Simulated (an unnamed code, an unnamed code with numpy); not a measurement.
# GaN under uniaxial strain along [110], part 2 of 2

How do the gap, the valleys and the masses of GaN change under stress along [110]? The cell was relaxed beforehand at this level; its volume lies 0.6 % under that of the starting entry.

unnamed code; DFT r2SCAN, spin-orbit coupling, plane waves, PAW; PAW set soft_1.

So far, gap on the ground-state mesh (eV): step 2 (tighter thresholds) 2.17; step 8 (band edges, strain +0.5 %) 2.14; step 10 (band edges, strain -1 %) 2.15; step 12 (band edges, strain +1 %) 2.10; step 14 (band edges, strain -1.5 %) 2.14.

**15. Cell, strain +1.5 %**

The cell differs from the one that the last finished run ended in (c 3.133 → 3.228 Å, α 60.5 → 59.5°, β 60.5 → 59.5°, γ 59.9 → 60.1°; other edges change by under 0.2 %).

input.yaml reads:

```yaml
crystal:
  lattice:
    - [0.0153901984, 2.2672211621, 2.2289862353]
    - [2.2672211621, 0.0153901984, 2.2289862353]
    - [2.2826113605, 2.2826113605, 0.0]
  atoms:
    - { symbol: Ga, position: [0.0, 0.0, 0.0] }
    - { symbol: "N", position: [0.25, 0.25, 0.25] }
kpoints:
  mp_grid: { grid: [8, 8, 8] }
hamiltonian:
  xc: r2scan
  pseudopotentials: { kind: paw_fr, paw: { folder: soft_1 } }
scf:
  occupations: { method: gaussian, width: 0.02 }
output:
  forces: true
  stress: true
  eigenvalues: true
basis:
  ecutwfc: 600.0
magnetization:
  noncollinear: true
  spin_orbit: true
relax:
  adjacent_minimum: "off"
  f_tol: 0.001
  max_steps: 60
```

Launch:

```sh
> dft run input.yaml --threads 4 --pin off --max-ram 9216MiB --backend cpu --events-out ev --progress --plain --runs-dir out
```

The job ended after 72 s (4 threads of Intel Xeon at 2.50GHz (Skylake/Cascade Lake), shared host; peak memory 0.68 GiB; 4.4 min of CPU time).

With a free strain of +0.13 % and -0.89 %, built into this cell, the stress on the free axes is gone.

**16. Band edges, strain +1.5 %**

input.yaml reads:

```yaml
crystal:
  lattice:
    - [0.0153901984, 2.2672211621, 2.2289862353]
    - [2.2672211621, 0.0153901984, 2.2289862353]
    - [2.2826113605, 2.2826113605, 0.0]
  atoms:
    - { symbol: Ga, position: [0.0009759342, 0.0009759342, -0.0009759342] }
    - { symbol: "N", position: [0.2490240658, 0.2490240658, 0.2509759342] }
kpoints:
  mp_grid: { grid: [8, 8, 8] }
hamiltonian:
  xc: r2scan
  pseudopotentials: { kind: paw_fr, paw: { folder: soft_1 } }
scf:
  occupations: { method: gaussian, width: 0.01 }
  n_extra_bands: 16
output:
  eigenvalues: true
  eigenstates:
    kpoints:
      - [0.0, 0.0, 0.0]
      - [1.9595e-05, 0.002886716, 0.002906311]
      - [0.002886716, 1.9595e-05, 0.002906311]
      - [0.002838033, 0.002838033, 0.0]
      - [0.002055072, 0.002055072, 0.004110145]
      - [-0.00202736, 0.00202736, 0.0]
      - [0.002020649, 0.004048009, 0.002055072]
      - [-0.001992937, 3.4424e-05, 0.002055072]
      [... 98 more points cut here ...]
basis:
  ecutwfc: 600.0
magnetization:
  noncollinear: true
  spin_orbit: true
checkpoint:
  read: start.run
  write: ck
  compress: false
  write_wavefunctions: false
  write_every: 100000
```

Elapsed: 25 s, on 4 threads; peak memory 0.68 GiB; 94 s of CPU time.

Principal masses from central differences at 0.008 and 0.03 1/Å; none where several bands meet, where no mass tensor could be fitted or where the gap at the point is too small for a parabola; none for the valence maximum, since another band lies close below it and the curvature changes within a few kT or between the two step lengths. Band extrema:

```csv
band,point,k1,k2,k3,valleys in the zone,degeneracy,E - E_VBM (eV),direct gap there (eV),m1 (m_e),m2 (m_e),m3 (m_e),DOS mass of one valley (m_e),conductivity mass (m_e),non-parabolicity (1/eV)
conduction,Γ,0,0,0,1,2,2.066,2.066,0.165,0.166,0.173,0.168,0.168,-
valence,Γ,0,0,0,1,2,0,2.066,-,-,-,-,-,-
```

The gap is 2.066 eV, -101 meV against the first member of the series.

**17. Cell, strain -2 %**

The cell differs from the one that the last finished run ended in (c 3.228 → 3.117 Å, α 59.5 → 60.7°, β 59.5 → 60.7°, γ 60.1 → 59.9°; other edges change by under 0.2 %).

input.yaml, the sections that differ from step 16:

```yaml
crystal:
  lattice:
    - [-0.0207515624, 2.2246521864, 2.274323868]
    - [2.2246521864, -0.0207515624, 2.274323868]
    - [2.2039006239, 2.2039006239, 0.0]
  atoms:
    - { symbol: Ga, position: [0.0, 0.0, 0.0] }
    - { symbol: "N", position: [0.25, 0.25, 0.25] }
scf:
  occupations: { method: gaussian, width: 0.02 }
output:
  forces: true
  stress: true
  eigenvalues: true
relax:
  adjacent_minimum: "off"
  f_tol: 0.001
  max_steps: 60
# kpoints, hamiltonian, basis, magnetization: as in step 16
# checkpoint: removed
```

Run time: 75 s. Hardware: 4 threads; peak memory 0.68 GiB; 4.6 min of CPU time.

With a free strain of -0.15 % and +1.13 %, built into this cell, the stress on the free axes is gone.

**18. Band edges, strain -2 %**

input.yaml reads:

```yaml
crystal:
  lattice:
    - [-0.0207515624, 2.2246521864, 2.274323868]
    - [2.2246521864, -0.0207515624, 2.274323868]
    - [2.2039006239, 2.2039006239, 0.0]
  atoms:
    - { symbol: Ga, position: [-0.0013875076, -0.0013875076, 0.0013875076] }
    - { symbol: "N", position: [0.2513875076, 0.2513875076, 0.2486124924] }
kpoints:
  mp_grid: { grid: [8, 8, 8] }
hamiltonian:
  xc: r2scan
  pseudopotentials: { kind: paw_fr, paw: { folder: soft_1 } }
scf:
  occupations: { method: gaussian, width: 0.01 }
  n_extra_bands: 16
output:
  eigenvalues: true
  eigenstates:
    kpoints:
      - [0.0, 0.0, 0.0]
      - [-2.6422e-05, 0.002832515, 0.002806093]
      - [0.002832515, -2.6422e-05, 0.002806093]
      - [0.002895759, 0.002895759, 0.0]
      - [0.001984208, 0.001984208, 0.003968415]
      - [-0.002021574, 0.002021574, 0.0]
      - [0.002028928, 0.004050502, 0.001984208]
      - [-0.002066294, -4.472e-05, 0.001984208]
      [... 98 more points cut here ...]
basis:
  ecutwfc: 600.0
magnetization:
  noncollinear: true
  spin_orbit: true
checkpoint:
  read: start.run
  write: ck
  compress: false
  write_wavefunctions: false
  write_every: 100000
```

It took 27 s on 4 threads; peak memory 0.68 GiB.

Principal masses from central differences at 0.008 and 0.03 1/Å; none where several bands meet, where no mass tensor could be fitted or where the gap at the point is too small for a parabola. Band extrema:

```csv
band,point,k1,k2,k3,valleys in the zone,degeneracy,E - E_VBM (eV),direct gap there (eV),m1 (m_e),m2 (m_e),m3 (m_e),DOS mass of one valley (m_e),conductivity mass (m_e),non-parabolicity (1/eV)
conduction,Γ,0,0,0,1,2,2.129,2.129,0.169,0.178,0.179,0.175,0.175,-
valence,Γ,0,0,0,1,2,0,2.129,0.155,0.884,5.6,0.916,0.387,-
```

The gap is 2.129 eV, -39 meV against the first member of the series.

**19. Cell, strain +2 %**

The cell differs from the one that the last finished run ended in (c 3.117 → 3.244 Å, α 60.7 → 59.3°, β 60.7 → 59.3°, γ 59.9 → 60.1°; other edges change by under 0.2 %).

input.yaml, the sections that differ from step 18:

```yaml
crystal:
  lattice:
    - [0.020500495, 2.2733552565, 2.222227321]
    - [2.2733552565, 0.020500495, 2.222227321]
    - [2.2938557515, 2.2938557515, 0.0]
  atoms:
    - { symbol: Ga, position: [0.0, 0.0, 0.0] }
    - { symbol: "N", position: [0.25, 0.25, 0.25] }
scf:
  occupations: { method: gaussian, width: 0.02 }
output:
  forces: true
  stress: true
  eigenvalues: true
relax:
  adjacent_minimum: "off"
  f_tol: 0.001
  max_steps: 60
# kpoints, hamiltonian, basis, magnetization: as in step 18
# checkpoint: removed
```

Wall time 73 s (4 threads); peak memory 0.68 GiB; 4.5 min of CPU time.

With a free strain of +0.18 % and -1.19 %, built into this cell, the stress on the free axes is gone.

**20. Band edges, strain +2 %**

input.yaml reads:

```yaml
crystal:
  lattice:
    - [0.020500495, 2.2733552565, 2.222227321]
    - [2.2733552565, 0.020500495, 2.222227321]
    - [2.2938557515, 2.2938557515, 0.0]
  atoms:
    - { symbol: Ga, position: [0.0012892211, 0.0012892211, -0.0012892211] }
    - { symbol: "N", position: [0.2487107789, 0.2487107789, 0.2512892211] }
kpoints:
  mp_grid: { grid: [8, 8, 8] }
hamiltonian:
  xc: r2scan
  pseudopotentials: { kind: paw_fr, paw: { folder: soft_1 } }
scf:
  occupations: { method: gaussian, width: 0.01 }
  n_extra_bands: 16
output:
  eigenvalues: true
  eigenstates:
    kpoints:
      - [0.0, 0.0, 0.0]
      - [2.6102e-05, 0.002894526, 0.002920628]
      - [0.002894526, 2.6102e-05, 0.002920628]
      - [0.002829428, 0.002829428, 0.0]
      - [0.002065196, 0.002065196, 0.004130392]
      - [-0.002028282, 0.002028282, 0.0]
      - [0.002019164, 0.004047446, 0.002065196]
      - [-0.001982251, 4.6031e-05, 0.002065196]
      [... 98 more points cut here ...]
basis:
  ecutwfc: 600.0
magnetization:
  noncollinear: true
  spin_orbit: true
checkpoint:
  read: start.run
  write: ck
  compress: false
  write_wavefunctions: false
  write_every: 100000
```

Elapsed: 24 s, on 4 threads; peak memory 0.68 GiB; 91 s of CPU time.

Principal masses from central differences at 0.008 and 0.03 1/Å; none where several bands meet, where no mass tensor could be fitted or where the gap at the point is too small for a parabola; none for the valence maximum, since another band lies close below it and the curvature changes within a few kT or between the two step lengths. Band extrema:

```csv
band,point,k1,k2,k3,valleys in the zone,degeneracy,E - E_VBM (eV),direct gap there (eV),m1 (m_e),m2 (m_e),m3 (m_e),DOS mass of one valley (m_e),conductivity mass (m_e),non-parabolicity (1/eV)
conduction,Γ,0,0,0,1,2,2.032,2.032,0.163,0.164,0.173,0.167,0.166,-
valence,Γ,0,0,0,1,2,0,2.032,-,-,-,-,-,-
```

The gap is 2.032 eV, -136 meV against the first member of the series.

**21. The series**

This step: DFT r2SCAN, spin-orbit coupling, plane waves, PAW; PAW set soft_1 (unnamed code with numpy post-processing).

Strain along 110 imposed, the two axes across it free; first free axis [1-10], second 001. Series, by row:

```csv
imposed strain,strain of the first free axis,strain of the second free axis,pressure (GPa),volume (Å³/atom),gap (eV),VBM,CBM,electron conductivity mass (m_e),hole conductivity mass (m_e),next valence level below the top (eV)
-0.02,-0.00154,0.01131,2.08,11.26,2.129,Γ,Γ,0.175,0.387,0.132
-0.015,-0.00119,0.00858,1.53,11.29,2.142,Γ,Γ,0.174,0.384,0.0968
-0.01,-8.00e-4,0.00582,1,11.32,2.152,Γ,Γ,0.173,-,0.0631
-0.005,-4.00e-4,0.00291,0.5,11.35,2.162,Γ,Γ,0.172,-,0.0306
0,0,0,0,11.37,2.167,Γ,Γ,0.171,1,-
0.005,4.00e-4,-0.00291,-0.48,11.4,2.135,Γ,Γ,0.17,-,0.0125
0.01,9.20e-4,-0.00584,-0.98,11.43,2.1,Γ,Γ,0.169,-,0.0234
0.015,0.00131,-0.00885,-1.43,11.46,2.066,Γ,Γ,0.168,-,0.0337
0.02,0.00177,-0.01185,-1.88,11.48,2.032,Γ,Γ,0.166,-,0.0443
```

**22. Results**

```yaml
strain_minus_2: gap 2.129 eV, electron conductivity mass 0.175 mₑ
strain_minus_1p5: gap 2.142 eV, electron conductivity mass 0.174 mₑ
strain_minus_1: gap 2.152 eV, electron conductivity mass 0.173 mₑ
strain_minus_0p5: gap 2.162 eV, electron conductivity mass 0.172 mₑ
strain_plus_0: gap 2.167 eV, electron conductivity mass 0.171 mₑ
strain_plus_0p5: gap 2.135 eV, electron conductivity mass 0.17 mₑ
strain_plus_1: gap 2.100 eV, electron conductivity mass 0.169 mₑ
strain_plus_1p5: gap 2.066 eV, electron conductivity mass 0.168 mₑ
strain_plus_2: gap 2.032 eV, electron conductivity mass 0.166 mₑ
```

**Reading.** Under compression the gap changes by -20 meV for each per cent of compression (line through 5 points, worst residual 3 meV). Under tension the gap changes by -68 meV for each per cent of tension (line through 5 points, worst residual 1 meV). At small strain [1-10] responds with 0.08 times the imposed strain, and [001] with -0.58 times. The strain splits the valence top: the next level lies 63 meV below it at -1 % and 23 meV below it at +1 %. The structure type is kept, and no dislocations or phase changes relieve the strain. Valleys keep the names that they have in the unstrained crystal. Masses in the series are curvatures where the edge is a single band and thermal averages where it is degenerate or crowded, so they are not all alike in kind. Semilocal functionals usually give gaps that are too small, and light masses that are too light along with them. The PAW files were made for PBE, whichever functional acts on the valence electrons.

[Launcher and loader lines and one remark on files are left out of these logs.]

[Logs are printed without paths, hosts, clocks, repeated set-up lines and the standing remarks that a program may print on its own settings, such as how far it seeks lower states.]

[Hosts, paths, dates, database ids (printed as entryN), source tags and the programs' standing remarks are cut or masked in the printed files.]
